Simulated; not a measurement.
# The (110) face of SnP (12-atom slab): surface electronic structure, part 3 of 4

How far below the vacuum do the levels of the (110) face of SnP (12-atom slab) lie, and where along the normal do they sit?

DFT, PBEsol, plane-wave PAW, default files, scalar-relativistic (the session's first sound run).

So far, work function, upper face (eV): step 3 (relaxing the atoms) 4.29.

## Step 4: Layer-resolved bands, DOS and potential (continued)

Window up to 2.6 eV. Shell moments, by row:

```
element  shell  occupied states an atom  centre of occupied part (eV)  rms width of occupied part (eV)  centre up to the window's top (eV)  rms width up to the window's top (eV)
      P     3s                    1.601                        -9.305                             3.09                              -8.191                                  4.422
      P     3p                    3.666                        -3.572                            2.667                              -2.909                                  2.986
     Sn     5s                    1.544                        -6.815                             3.23                              -5.759                                   4.02
     Sn     5p                    2.112                         -4.77                            3.636                              -2.728                                  4.271
     Sn     4d                    9.993                        -21.41                           0.8169                               -21.4                                 0.8973
```

Shapes are the site's partial DOS without matrix elements, which overweights lines from ligand s bands. Emission peaks, by row:

```
               line  energy (eV)  height (%)
           P K-beta         -7.3       32.59
           P K-beta           -2         100
P K-beta, E along x         -7.2       33.51
P K-beta, E along x           -2         101
P K-beta, E along y        -7.25       33.87
P K-beta, E along y        -2.05       98.66
P K-beta, E along z         -7.4       30.61
P K-beta, E along z         -1.9       100.5
             P L2,3        -10.4         100
             P L2,3         -6.7       17.26
```

The broadened DOS, unweighted empty DOS by E, zero at the Fermi level; read off at these points:

```
E (eV)  broadened DOS, unweighted empty DOS (states/eV/cell)
 -0.93                                                3.7e-5
 -0.82                                                2.7e-4
 -0.72                                               0.00164
 -0.62                                               0.00802
 -0.53                                                0.0320
 -0.42                                                 0.105
 -0.33                                                 0.282
 -0.23                                                 0.633
 -0.12                                                  1.19
 -0.03                                                  1.92
  0.07                                                  2.68
  0.17                                                  3.38
  0.28                                                  3.95
  0.38                                                  4.44
  0.47                                                  4.87
  0.57                                                  5.16
  0.68                                                  5.23
  0.78                                                  5.01
  0.88                                                  4.57
  0.97                                                  4.06
  1.07                                                  3.59
  1.18                                                  3.22
  1.27                                                  2.98
  1.38                                                  2.88
  1.48                                                  2.94
  1.57                                                  3.17
  1.68                                                  3.56
  1.77                                                  4.10
  1.88                                                  4.77
  1.98                                                  5.51
```

Recipe: projected DOS times atomic cross section and asymmetry factor (linear light, 10° from the polarisation), occupied states only, Fermi edge at 77 K, a Lorentzian width of 0.05 eV growing by 0 eV per eV of binding energy, and a resolution of 0.3 eV. Each atom is damped by exp[−depth/(λ cos θ)], θ = 75° from the normal, λ from the universal curve. Curves are cut 10 eV under the photon energy, above any shell that the free atom's threshold puts out of reach, or at the lower edge of the window: 11.2 eV at 21.2 eV, 23.4 eV at 100 eV, 23.4 eV at 400 eV, 23.4 eV at 1486.7 eV and 23.4 eV at 5414.7 eV. Matrix elements of the solid and inelastic losses aren't modelled, nor non-dipole terms, which matter above 3 keV.

Share of each shell in the spectrum's area (%), by photon energy:

```
shell  21.2 eV  100 eV  400 eV  1486.7 eV  5414.7 eV
 P 3s      3.8     6.7     4.1        3.8        8.0
 P 3p     49.2    13.1     4.7        1.3        0.6
Sn 5s      0.0     2.0     2.0        3.0       13.2
Sn 5p     46.9     0.3     1.2        2.2        6.2
Sn 4d      0.0    77.8    88.0       89.7       72.0
```

Cross sections used, in Mb an electron:

```
shell  21.2 eV  100 eV  400 eV  1486.7 eV  5414.7 eV
 P 3s    0.075   0.097   0.010     7.5e-4     3.1e-5
 P 3p     0.40    0.10  0.0063     1.6e-4     2.0e-6
Sn 5s   0.0091   0.032  0.0053     6.1e-4     5.4e-5
Sn 5p     0.64   0.012  0.0029     3.7e-4     2.2e-5
Sn 4d        -    0.20   0.054     0.0037     7.0e-5
```

Regions along c: top from 18.7 to 24.0 Å, middle from 12.0 to 14.6 Å. The middle region lies between layers and holds no atom.

States with weight above 0.08 nearest the zero at (½,0) of the zone, within the window kept, -8.0 to 2.9 eV (levels that the program groups as degenerate share a row):

```
E (eV)  weight, total  weight, top  weight, middle
 -3.35           1.00         0.11            0.20
 -3.17           1.00         0.21            0.15
 -3.16           1.00         0.11            0.22
 -2.37           1.00         0.21            0.14
 -1.79           1.00         0.20            0.12
 -0.89           1.00         0.23            0.13
  0.01           1.00         0.18            0.17
  0.70           1.00         0.19            0.15
  2.17           1.00         0.09            0.24
  2.69           1.00         0.27            0.12
```

States with weight above 0.08 nearest the zero at Γ of the zone, within the window kept, -8.0 to 2.9 eV (levels that the program groups as degenerate share a row):

```
E (eV)  weight, total  weight, top  weight, middle
 -2.10           1.00         0.29            0.10
 -1.94           1.00         0.23            0.06
 -1.57           1.00         0.10            0.21
 -1.51           1.00         0.13            0.22
 -1.33           1.00         0.30            0.04
 -1.03           1.00         0.17            0.11
 -0.65           1.00         0.19            0.14
  0.15           1.00         0.16            0.18
  0.75           1.00         0.17            0.19
  1.89           1.00         0.03            0.31
```

States with weight above 0.08 nearest the zero at (0,½) of the zone, within the window kept, -8.0 to 2.9 eV (levels that the program groups as degenerate share a row):

```
E (eV)  weight, total  weight, top  weight, middle
 -1.93           2.00         0.13            0.18
 -1.79           2.00         0.11            0.59
 -1.42           2.00         0.85            0.06
 -1.07           2.00         0.29            0.33
  0.29           2.00         0.15            0.43
  0.59           2.00         0.31            0.36
  0.88           2.00         0.54            0.20
  1.48           2.00         0.41            0.28
  1.82           2.00         0.43            0.23
  2.20           2.00         0.40            0.25
```

States with weight above 0.08 nearest the zero at (½,½) of the zone, within the window kept, -8.0 to 2.9 eV (levels that the program groups as degenerate share a row):

```
E (eV)  weight, total  weight, top  weight, middle
 -1.93           2.00         0.13            0.18
 -1.79           2.00         0.11            0.59
 -1.42           2.00         0.85            0.06
 -1.07           2.00         0.29            0.33
  0.29           2.00         0.15            0.43
  0.59           2.00         0.31            0.36
  0.88           2.00         0.54            0.20
  1.48           2.00         0.41            0.28
  1.82           2.00         0.43            0.23
  2.20           2.00         0.40            0.25
```

The largest force component on a free atom is 0.092 eV/Å, so the geometry isn't quite at rest for these settings. The work function differs by 0.05 eV from that of the relaxation's coarser mesh, a measure of the mesh error. At the Fermi level the DOS is 4.60 states/eV a cell, and on the broadened curves P 3p holds 39 % of the total there.

## Step 5: With spin–orbit coupling

This step: DFT, PBEsol, plane-wave PAW, default files, with spin-orbit coupling.

Spin–orbit coupling splits and shifts levels of heavy atoms, so the bands are solved again with spinors.

input.yaml

```yaml
crystal:
  lattice:
    - [4.0283523617, 0.0, 0.0]
    - [-3.6433160961, 4.0099089546, 0.0]
    - [0.0, 0.0, 26.5446303936]
  atoms:
    - { symbol: P, position: [0.8742256631, 0.4371128316, 0.7537837332] }
    - { symbol: Sn, position: [0.9963707094, 0.9981853547, 0.7507354753] }
    - { symbol: P, position: [0.8584623356, 0.9292311678, 0.6521059788] }
    - { symbol: Sn, position: [0.9821673423, 0.4910836711, 0.6550404195] }
    - { symbol: P, position: [0.856, 0.428, 0.551025877] }
    - { symbol: Sn, position: [1.0, 1.0, 0.551025877] }
    - { symbol: P, position: [0.856, 0.928, 0.448974123] }
    - { symbol: Sn, position: [1.0, 0.5, 0.448974123] }
    - { symbol: P, position: [0.8584623356, 0.4292311678, 0.3478940212] }
    - { symbol: Sn, position: [0.9821673423, 0.9910836711, 0.3449595805] }
    - { symbol: P, position: [0.8742256631, 0.9371128316, 0.2462162668] }
    - { symbol: Sn, position: [0.9963707094, 0.4981853547, 0.2492645247] }
kpoints:
  mp_grid: { grid: [10, 10, 1] }
  band_path:
    path:
      - [[0.5, 0.0, 0.0], [0.0, 0.0, 0.0], [0.0, 0.5, 0.0]]
      - [[0.5, 0.5, 0.0], [0.0, 0.0, 0.0], [0.5, -0.5, 0.0]]
    npoints: 15
scf:
  occupations: { method: fermi_dirac, width: 0.02 }
  n_extra_bands: 30
hamiltonian:
  xc: pbesol
  pseudopotentials: { kind: paw_fr }
output:
  forces: true
  write_potential: true
  volumetric_format: []
  fatbands: true
magnetization:
  noncollinear: true
  spin_orbit: true
```

On the command line:

```
dft run input.yaml --threads 4 --pin off --max-ram 14336MiB --backend cpu --events-out ev --progress --plain --runs-dir out
```

Numbers of over 12 decimals in the logs are rounded to 6 here.

The log of the run:

```text
[...]
non-collinear run that drives no moment, with spin-orbit: no starting moment large enough to seed its density (crystal.atoms[].spin), no starting occupations that ask for one, no magnetisation constraint and no magnetic field, so the semilocal B_xc is pinned to zero
Crystal: 12 atoms, lattice volume = 428.784 Å³
Basis set: ecut = 420 eV, 8369 PW (Γ), exchange–correlation on 54×80×360 points (8 copies of the dense FFT grid, shifted against one another)
Bands: 144, of which v1, the nominal top of the filled ones, is band 114 counted from 1 (113 counted from 0)
Symmetry: 4 space group operations + 4 with time reversal
[...]
k-points: 31 of 100 (time reversal used)
Projection manifold: j_resolved (fully-relativistic pseudo-atomic orbitals)
[...]
SCF iter   1: F=—  HF=-40152.315320 eV  |F-HF|=—  |Δ(HF+E_count)|=         —  Δρ=2.39e-2  dr2=4.76e0  dr2_m=0.00e0 (ungated)  ethr=3.10e-3  |M|=0.00e0 ∫|m|=0.00e0 μB  |m|>n=0.0e0 m-floor=0.0e0 τ_xc=0.0e0  β_m=1.00  ⟨swp⟩=8.7  Hψ=23991  notcnv=0  defer=195
[...]
spin=Noncollinear: LDOS preconditioning applied to the charge; magnetization (m_x, m_y, m_z) channels mix plain (no charge-response kernel on spin).
SCF iter   2: F=—  HF=-40151.196011 eV  |F-HF|=—  |Δ(HF+E_count)|=    1.12e0  Δρ=9.54e-3  dr2=5.24e-1  dr2_m=0.00e0 (ungated)  ethr=3.10e-3  |M|=0.00e0 ∫|m|=0.00e0 μB  |m|>n=0.0e0 m-floor=0.0e0 τ_xc=0.0e0  β_m=0.91  ⟨swp⟩=4.1  Hψ=9906  notcnv=0  defer=676
[...]
SCF iter   9: F=-40151.008438 eV  HF=-40151.008438 eV  |F-HF|=4.05e-8  |Δ(HF+E_count)|=   5.14e-7  Δρ=3.04e-6  dr2=8.18e-8  dr2_m=0.00e0 (ungated)  ethr=8.77e-11  |M|=0.00e0 ∫|m|=0.00e0 μB  |m|>n=0.0e0 m-floor=0.0e0 τ_xc=0.0e0  ⟨swp⟩=21.9  Hψ=47521  notcnv=0
SCF 1 converged in 9 iterations: F = -40151.008438 eV  dr2 = 8.18e-8
[...]
SCF converged after 9 iterations
Magnetization: |M| = 0.0000 μB,  M = (+0.0000, +0.0000, +0.0000) μB
Absolute magnetization: 0.0000 μB (∫|m|)
  site 0: m = (+0.0000, +0.0000, +0.0000) μB, |m| = 0.0000 μB  (R = 1.08 Å)
  site 1: m = (+0.0000, +0.0000, +0.0000) μB, |m| = 0.0000 μB  (R = 1.08 Å)
  site 2: m = (+0.0000, +0.0000, +0.0000) μB, |m| = 0.0000 μB  (R = 1.08 Å)
  site 3: m = (+0.0000, +0.0000, +0.0000) μB, |m| = 0.0000 μB  (R = 1.08 Å)
  site 4: m = (+0.0000, +0.0000, +0.0000) μB, |m| = 0.0000 μB  (R = 1.05 Å)
  site 5: m = (+0.0000, +0.0000, +0.0000) μB, |m| = 0.0000 μB  (R = 1.05 Å)
  site 6: m = (+0.0000, +0.0000, +0.0000) μB, |m| = 0.0000 μB  (R = 1.05 Å)
  site 7: m = (+0.0000, +0.0000, +0.0000) μB, |m| = 0.0000 μB  (R = 1.05 Å)
  site 8: m = (+0.0000, +0.0000, +0.0000) μB, |m| = 0.0000 μB  (R = 1.08 Å)
  site 9: m = (+0.0000, +0.0000, +0.0000) μB, |m| = 0.0000 μB  (R = 1.08 Å)
  site 10: m = (+0.0000, +0.0000, +0.0000) μB, |m| = 0.0000 μB  (R = 1.08 Å)
  site 11: m = (+0.0000, +0.0000, +0.0000) μB, |m| = 0.0000 μB  (R = 1.08 Å)
Free energy (F): -40151.008438 eV
[...]
Internal energy: -40151.001816 eV  (E = F + TS)
E sigma→0 (E₀):  -40151.005127 eV
Entropy (-TS):   -0.006622 eV (-0.552 meV/atom)
Fermi energy:    4.413688 eV
[...]
--- Forces (eV/Å), atoms counted from 1 ---
  atom   1  P      0.02018544     0.01834005     0.08284224
  atom   2  Sn    -0.02262053    -0.02055252    -0.05289207
  atom   3  P     -0.01147471    -0.01042567     0.01331884
  atom   4  Sn     0.02409200     0.02188947    -0.04158516
  atom   5  P      0.23697537     0.21531067    -0.13370367
  atom   6  Sn    -0.24716483    -0.22456859    -0.14313121
  atom   7  P      0.23697537     0.21531067     0.13370367
  atom   8  Sn    -0.24716483    -0.22456859     0.14313121
  atom   9  P     -0.01147471    -0.01042567    -0.01331884
  atom  10  Sn     0.02409200     0.02188947     0.04158516
  atom  11  P      0.02018544     0.01834005    -0.08284224
  atom  12  Sn    -0.02262053    -0.02055252     0.05289207
  max |Σ_I F_I| component: 1.45e-5 eV/Å
--- Band table (eV; the first three rows and the last of 31) ---
  k-point 0: bands = [... 110 lower, 3.0881, 3.0881, 3.3813, 3.3813, 3.7771, 3.7771, 4.5659, 4.5659, ... 26 higher]
  k-point 1: bands = [... 110 lower, 3.1701, 3.2050, 3.7676, 3.8036, 3.8766, 3.8835, 4.6608, 4.6833, ... 26 higher]
  k-point 2: bands = [... 110 lower, 3.3275, 3.3300, 4.1567, 4.2136, 4.4738, 4.5380, 4.9557, 5.0006, ... 26 higher]
  k-point 30: bands = [... 110 lower, 2.0528, 2.0528, 2.6304, 2.6304, 3.5274, 3.5274, 4.4250, 4.4250, ... 26 higher]
```

Elapsed: 19 min, on 4 threads of Arm Neoverse V1, shared host; peak memory 5.9 GiB.

This step gave:

```
free energy               : -40151.0084 eV
energy at zero smearing   : -40151.0051 eV
smearing term TS          : 0.006622 eV
Fermi energy              : 4.414 eV
work function, upper face : 4.249 eV
work function, lower face : 4.249 eV
```

Electronic bands along the path, in eV, zero at the Fermi level; # counts the bands kept:

```
          point    #29    #30    #31    #32    #33    #34   #35   #36
          (½,0)  -1.78  -1.78  -0.89  -0.89   0.01   0.01  0.71  0.71
0.47 of the way  -0.55  -0.55  -0.42  -0.42   0.14   0.14  0.63  0.63
              Γ  -1.03  -1.03  -0.64  -0.64   0.15   0.15  0.76  0.76
0.53 of the way   0.04   0.12   0.23   0.30   0.83   0.88  1.01  1.10
          (0,½)   0.58   0.58   0.59   0.59   0.84   0.84  0.89  0.89
  jump to (½,½)   0.58   0.58   0.59   0.59   0.84   0.84  0.89  0.89
0.53 of the way  -1.03  -1.02  -0.55  -0.50  -0.24  -0.22  0.56  0.59
              Γ  -1.03  -1.03  -0.64  -0.64   0.15   0.15  0.76  0.76
0.47 of the way  -0.11  -0.04   0.16   0.23   0.68   0.73  0.84  0.91
         (½,−½)   0.58   0.58   0.59   0.59   0.84   0.84  0.89  0.89
```

Of the projections kept (layer 1, layer 2, layer 3, remaining atoms, not projected), the largest for each band there; the rest of the weight can lie on other orbitals:

```
 point                   #29                   #30                   #31                   #32                   #33                   #34                   #35                   #36
 (½,0)  remaining atoms 0.49  remaining atoms 0.49  remaining atoms 0.49  remaining atoms 0.49  remaining atoms 0.49  remaining atoms 0.49  remaining atoms 0.49  remaining atoms 0.49
     Γ  remaining atoms 0.49  remaining atoms 0.49  remaining atoms 0.50  remaining atoms 0.50  remaining atoms 0.48  remaining atoms 0.48  remaining atoms 0.49  remaining atoms 0.49
 (0,½)  remaining atoms 0.47  remaining atoms 0.47  remaining atoms 0.47  remaining atoms 0.47  remaining atoms 0.47  remaining atoms 0.47  remaining atoms 0.47  remaining atoms 0.47
 (½,½)  remaining atoms 0.47  remaining atoms 0.47  remaining atoms 0.47  remaining atoms 0.47  remaining atoms 0.47  remaining atoms 0.47  remaining atoms 0.47  remaining atoms 0.47
     Γ  remaining atoms 0.49  remaining atoms 0.49  remaining atoms 0.50  remaining atoms 0.50  remaining atoms 0.48  remaining atoms 0.48  remaining atoms 0.49  remaining atoms 0.49
(½,−½)  remaining atoms 0.47  remaining atoms 0.47  remaining atoms 0.47  remaining atoms 0.47  remaining atoms 0.47  remaining atoms 0.47  remaining atoms 0.47  remaining atoms 0.47
```

The two runs compared:

```
                      quantity  this run  base run  difference
work function, upper face (eV)    4.2493    4.2444     0.00490
work function, lower face (eV)    4.2493    4.2444     0.00490
```

Of the bands kept, 10 cross the Fermi level on this path (spinor bands, one electron each).

(Continued in part 4 of 4.)

[Logs are printed without paths, hosts, clocks, repeated set-up lines and the standing remarks that a program may print on its own settings, such as how far it seeks lower states.]

[Hosts, paths, dates, database ids (printed as entryN), source tags and the programs' standing remarks are cut or masked in the printed files.]

[Maps of the electrostatic potential energy from the program leave out the sawtooth potential of an applied field or a dipole correction, so their vacuum need not be flat; work functions include it.]
